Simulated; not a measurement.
# Mg_i (7-fold void) (+2) in a 60-atom cell of Li6MgBr8 (Fm-3m), part 2 of 2

Aim: the structure, spin and electronic states of Mg_i (7-fold void) in Li6MgBr8 (Fm-3m) with charge +2. The model is a cell of 60 host atoms with 1 Mg put in.

Plane-wave PAW DFT, PBEsol; relaxation and single points of a defect supercell at fixed charge in a uniform background.

So far: The structure; Relaxation, PBEsol.

## Step 3: Single point

Level of this step: plane-wave PAW DFT, PBEsol; single point of a charged defect supercell on the structure relaxed with PBEsol.

Defect states can disperse in a cell of this size, so the energy is taken again at a 2×2×2 shifted mesh, on the relaxed structure. This run also reports how far each state near the gap is spread.

The sampling is now a 2×2×2 shifted mesh.

File qp2.point/input.yaml:

```yaml
crystal:
  checkpoint: "../qp2.relax.run"
  host: checkpoint
total_charge: 2
basis:
  ecutwfc: 420
  xc_grid: 2
hamiltonian:
  xc: pbesol
kpoints:
  mp_grid: { grid: [2, 2, 2], shift: [0.5, 0.5, 0.5] }
scf:
  occupations: { method: fermi_dirac, width: 0.01 }
  max_iter: 100
output:
  forces: true
  eigenvalues: true
  charged_corrections:
    epsilon: 3.52
    static_epsilon: 11.03
    defect_position: [0.377889, 0.622111, 0.622111]
  eigenstates: { localisation: true }
  populations: true
  band_densities: [{ bands: [v1, v1] }, { bands: [c1, c1] }]
  write_density: true
  write_potential: true
  volumetric_format: npy
  elf: true
checkpoint:
  read: "../qp2.relax.run"
  write: "../qp2.point.run"
  compress: false
  write_wavefunctions: false
  write_every: 100000
```

Command:

```sh
$ dft run input.yaml --threads 4 --pin off --max-ram 7536MiB --backend cpu --events-out ev --progress --plain --runs-dir out
```

Numbers of over 12 decimals in the logs are rounded to 6 here.

What it wrote:

```text
[...]
crystal.checkpoint: the structure is that of <dir>, a `relax` run, at its step 20: its result, under pbesol at a charge of 2 e; 61 atoms read, 0 with a starting moment; crystal.structure_sha256 for this input is
[...]
Crystal: 61 atoms, lattice volume = 1276.281 Å³
Basis set: ecut = 420 eV, 24885 PW (Γ), exchange–correlation on 150×150×150 points (8 copies of the dense FFT grid, shifted against one another)
Bands: 233, of which v1, the nominal top of the filled ones, is band 172 counted from 1 (171 counted from 0)
Symmetry: 1 space group operations
[...]
k-points: 4 of 8 (time reversal used)
[...]
SCF iter   5: F=-102102.815537 eV  HF=-102102.815537 eV  |F-HF|=7.45e-8  |Δ(HF+E_count)|=   3.00e-7  Δρ=2.48e-6  dr2=6.91e-8  ethr=2.91e-11  ⟨swp⟩=27.2  Hψ=9063  notcnv=0
SCF 1 converged in 5 iterations: F = -102102.815537 eV  dr2 = 6.91e-8
[...]
SCF converged after 5 iterations
Free energy (F): -102102.815537 eV
[...]
Internal energy: -102102.815537 eV  (E = F + TS)
E sigma→0 (E₀):  -102102.815537 eV
Fermi energy:    4.716464 eV
[...]
--- Forces (eV/Å), atoms counted from 1 ---
  atom   1  Li     0.00053112     0.00076766     0.00012662
  atom   2  Li    -0.00094784     0.00004789     0.00266481
  [... 9 atoms left out ...]
  atom  12  Li    -0.00139260    -0.00044439     0.00075960
  [... 5 atoms left out ...]
  atom  18  Li    -0.00124204     0.00164313     0.00013089
  [... 11 atoms left out ...]
  atom  30  Br     0.00004064     0.00095244    -0.00010114
  [... 8 atoms left out ...]
  atom  39  Br    -0.00057100     0.00211252    -0.00066203
  [... 4 atoms left out ...]
  atom  44  Br     0.00019490     0.00048337     0.00059170
  [... 1 atom left out ...]
  atom  46  Br     0.00031679    -0.00075064    -0.00074241
  [... 5 atoms left out ...]
  atom  52  Br     0.00080857     0.00053233    -0.00845760
  [... 7 atoms left out ...]
  atom  60  Br     0.00060380    -0.00380656     0.00059556
  atom  61  Mg     0.00075696    -0.00102496    -0.00092827
  max |Σ_I F_I| component: 2.79e-5 eV/Å
--- Charged-cell corrections in eV (Makov–Payne, q = +2.000 e, ε = 3.520 of the electrons, 11.030 with the ions) ---
[...]
E_corr1          = +2.140073  (monopole, q²α_M/2εL)
  F Makov-Payne    = n/a  (the rows are of the electrons' constant alone; dft place-levels tells what screens the charge)
[...]
--- Band table (eV) ---
[...]
[... further k-points left out ...]
--- Löwdin populations: 61 sites ---
  site symbol       q [e]
     0     Li      2.3872
     1     Li      2.3955
  [... 9 atoms left out ...]
    11     Li      2.3954
  [... 5 atoms left out ...]
    17     Li      2.3955
  [... 11 atoms left out ...]
    29     Br      7.5393
  [... 8 atoms left out ...]
    38     Br      7.5585
  [... 4 atoms left out ...]
    43     Br      7.5585
  [... 1 atom left out ...]
    45     Br      7.5585
  [... 5 atoms left out ...]
    51     Br      7.5586
  [... 7 atoms left out ...]
    59     Br      7.5585
    60     Mg      8.5456
  spilling = 0.007081 (of n_electrons = 344.000000)
--- Band densities, each state counted as filled ---
  window                                       electrons  max residual (eV)  cut levels
  bands: [v1, v1]                               2.000000             1.2e-9           4
  bands: [c1, c1]                               2.000000             5.0e-4           0
```

It took 99 s on 4 threads of Arm Neoverse V1, shared host; peak memory 4.9 GiB; 6.4 min of CPU time.

Under PBEsol at a 2×2×2 shifted mesh the largest force component on this structure is 0.01 eV/Å.

States next to the filling edge at the first k-point, on the run's own zero (eigenstates.tsv). The participation number counts the atoms that a state is spread over, of 61; bands count from 0.

```csv
spin,band,energy (eV),occupation,participation,largest share on,share
both,166,2.314,2.00,28.3,Br29,0.06
both,167,2.453,2.00,30.6,Br35,0.05
both,168,2.467,2.00,27.4,Br53,0.07
both,169,2.467,2.00,27.3,Br37,0.06
both,170,2.531,2.00,27.8,Br49,0.06
both,171,2.531,2.00,27.7,Br45,0.06
both,172,6.895,0.00,9.5,Mg61,0.27
both,173,8.005,0.00,27.0,Mg61,0.12
both,174,8.236,0.00,11.0,Mg26,0.22
both,175,8.237,0.00,11.0,Mg28,0.24
both,176,8.275,0.00,58.2,Mg61,0.02
```

Under PBEsol at the first k-point of a 2×2×2 shifted mesh, the highest filled state is spread over 28 of 61 atoms, and the lowest empty one, 4.36 eV above it, is spread over 10 of 61 atoms.

Valence electrons by atom (Löwdin), nearest atoms first, with the excess over far atoms of the same element, which can also hold differences between inequivalent host sites (the log counts sites from 0):

```csv
atom,distance from the centre (Å),electrons,excess
Mg61,2.26,8.546,-0.020
Br60,2.28,7.559,0.018
Br52,2.29,7.559,0.018
Br46,2.29,7.559,0.018
Br30,2.40,7.539,-0.001
Li18,2.50,2.396,0.006
Li2,2.50,2.396,0.006
Li12,2.50,2.395,0.006
```

Smooth density of the highest filled band in the ac plane at fractional y = 0.622, through the centre.

Ten even steps from '_' (0.00 × 1e-3 Å⁻³) to '@' (2.49 × 1e-3 Å⁻³), each cell a mean:
```
%%**--..__..==####==..____--++**==..____--**##**::____::++##
==--..______..::::..______..::::..______..::::::..____..::--
____________________________________________________________
____________________________________________________________
==::..____..::----::..____..::::..______..------..______::--
%%++::____..==####++::____::====--..__..--**##++::____..==##
%%++::____..==####++::____::====--..__..==##%%++::____..==##
--::..______::--==::..____....::..______::--==--..______..--
________________..__________________________..______________
____________________________________________________________
==--..______..::::..________....________..::::::________::--
##==::______::====::..____........______::--==--..____..--**
**==..______::----::______........______..--==--..____..--++
::..__________....________________________......________..::
____________________________________________________________
....________..::::..________....________..::::..__________..
**==..____..--++**==..____..----::____..--++**==::____..--++
@@**::____..==%%%%++::____::==++--..__..==##%%**::____..==%%
**==..____..--++++--..____..----::______::==++==::____..--++
::..________........________....__________..::....______....
____________________________________________________________
::..__________....__________....__________......________..::
**==::____..--++==--..____::--==--..____::==++==..____..--**
@@##--..__..++%%%%++..__..--**##++::____--##@@##--____::++@@
```
Columns run along a (10.8 Å), rows up along c (10.8 Å).

Smooth density of the lowest empty band in the ac plane at fractional y = 0.622, through the centre.

Ten steps, logarithmic in the rise over the least value, from '_' (0.00 × 1e-2 Å⁻³) to '@' (2.44 × 1e-2 Å⁻³), each cell a mean:
```
::::::::::..____....__..--========--::____....__..::::::::::
::::::::::..__________::==++++++++==--..________..::::::::::
::::::::....________..::==++****++==--::________....::::::::
::::::......________..::--====++==--::..________........::::
..........______________............________________........
__________________________..::--::..________________________
::..____________________..::------..______________________..
..________________________..........______________________..
__..::::::..________..--==++++++++==--::__________..::::..__
::--====--::____..__::==**##%%%%####++--____..__..--====----
--==++++++--__::::..::**##%%@@@@@@%%**==..::::__::==++++++==
==++++**++--__----::--**%%@@@@@@@@%%##==..----..::++****++==
==++++++++--__::--..--**%%@@@@@@@@%%##==..----..::==++++++==
--====++==::__..::__::++##%%%%%%%%##**==__....__..--==++==--
..::------..________..==++**####****==::________..::----::..
____......____________..::--------::::..__________......____
....______________________..::::::________________________..
..______________________..::------..______________________..
____________________________......__________________________
............__________..::--------::....__________..........
::::::::....________..::==++++++++==--..________......::::::
::::::::::..________..::==++****++==--..________....::::::::
::::::::::..____..____::--==++++++==::..__..____..::::::::::
::::::::::::____....__..----======--::__..::..__..::::::::::
```
Columns run along a (10.8 Å), rows up along c (10.8 Å).

Valence density in the ac plane at fractional y = 0.622, through the centre. It is the smooth field of the valence electrons, not physical close to the nuclei.

Values in e/Å³, 13 rows by 16 columns, each cell a mean:
```
0.07 0.04 0.04 0.12 0.15 0.08 0.08 0.17 0.19 0.09 0.07 0.14 0.14 0.06 0.04 0.07
0.04 0.03 0.03 0.05 0.06 0.04 0.04 0.07 0.07 0.04 0.03 0.06 0.06 0.03 0.02 0.04
0.13 0.07 0.05 0.11 0.13 0.06 0.06 0.13 0.14 0.07 0.06 0.11 0.12 0.06 0.06 0.12
0.19 0.09 0.06 0.13 0.15 0.07 0.07 0.16 0.18 0.08 0.06 0.13 0.15 0.07 0.07 0.17
0.09 0.05 0.03 0.06 0.07 0.04 0.04 0.07 0.08 0.04 0.03 0.06 0.06 0.04 0.04 0.08
0.15 0.07 0.05 0.10 0.12 0.07 0.06 0.12 0.13 0.07 0.06 0.11 0.11 0.06 0.06 0.14
0.25 0.11 0.07 0.16 0.20 0.10 0.08 0.19 0.22 0.10 0.08 0.18 0.18 0.09 0.09 0.22
0.11 0.06 0.04 0.08 0.09 0.05 0.05 0.09 0.10 0.05 0.04 0.08 0.08 0.05 0.05 0.10
0.11 0.06 0.04 0.07 0.08 0.05 0.04 0.09 0.10 0.05 0.04 0.07 0.08 0.04 0.05 0.10
0.20 0.09 0.07 0.14 0.16 0.08 0.07 0.17 0.19 0.09 0.07 0.15 0.16 0.08 0.07 0.17
0.10 0.05 0.04 0.09 0.10 0.05 0.05 0.10 0.11 0.05 0.05 0.09 0.10 0.05 0.04 0.09
0.04 0.03 0.03 0.06 0.07 0.04 0.04 0.08 0.09 0.05 0.04 0.07 0.07 0.03 0.02 0.04
0.09 0.05 0.05 0.14 0.19 0.10 0.09 0.21 0.24 0.11 0.09 0.17 0.17 0.07 0.04 0.08
```
Columns run along a (10.8 Å), rows up along c (10.8 Å).

From the caveats of place-levels on the PBEsol run of this state at a 2×2×2 shifted mesh, each cut to its opening words:

- charge +2: it parts from the run at its places by a charge that spreads by about 2.5 Å along one vector (1.9 Å or more is wide), by its potential at epsilon 3.52, taken [...]
- charge +2: its alignment with the host at atomic sites is doubtful: the mean over the far sites moves by -0.1230 eV from their farther parts to their nearer, more than [...]

## Step 4: What came out

```
charge                                                                 : +2
total moment                                                           : none, the run has no spin polarisation
energy gained in the first finished relaxation of this state as set up : 3.69 eV, from the start as set up
largest displacement from the places given at the start                : 2.26 Å
neighbours of Mg61                                                     : Br 2.65, Br 2.65, Br 2.65, Br 2.65, Br 2.65, Br 2.65 Å
highest filled state at the first k-point                              : spread over 28 of 61 atoms
lowest empty state at the first k-point                                : 4.36 eV above it, spread over 10 of 61 atoms
```

**Reading.** At charge +2 the cell relaxes by 3.69 eV from its start (a figure that depends in part on that start) in its first finished relaxation; after the last one (PBEsol) atoms stand up to 2.26 Å from the places given at the start; at the first k-point the highest filled state is spread over 28 of 61 atoms and the lowest empty one lies 4.36 eV above it. place-levels (PBEsol) holds charge +2 at 0 μB, and puts (+2/+1) at 3.81 eV above the valence top, with a gap of 4.68 eV. The energy fell by 3.686 eV from the randomly displaced start; against the sites as typed, Mg61 ends farthest off, by 2.26 Å, once the mean shift is taken out. Mg61 ends 2.26 Å from where it was put, so the defect's name tells the start alone. Against a neutral run at the same places, place-levels reads the difference in charge as wide (2.50 Å where it is widest against the cell, wide from 1.88 Å); the carrier so read can be that of either run. Keep in mind: PBEsol makes the gap too small and tends to spread out bound carriers.

[Logs are printed without paths, hosts, clocks, repeated set-up lines and the standing remarks that a program may print on its own settings, such as how far it seeks lower states.]

[Hosts, paths, dates, database ids (printed as entryN), source tags and the programs' standing remarks are cut or masked in the printed files.]

[A defect's name tells the site on which it was built; relaxed atoms can leave that site.]

[For some hosts the program warned that the k-mesh of the response run may be too coarse for force constants and the static dielectric constant; such warnings are not shown here.]
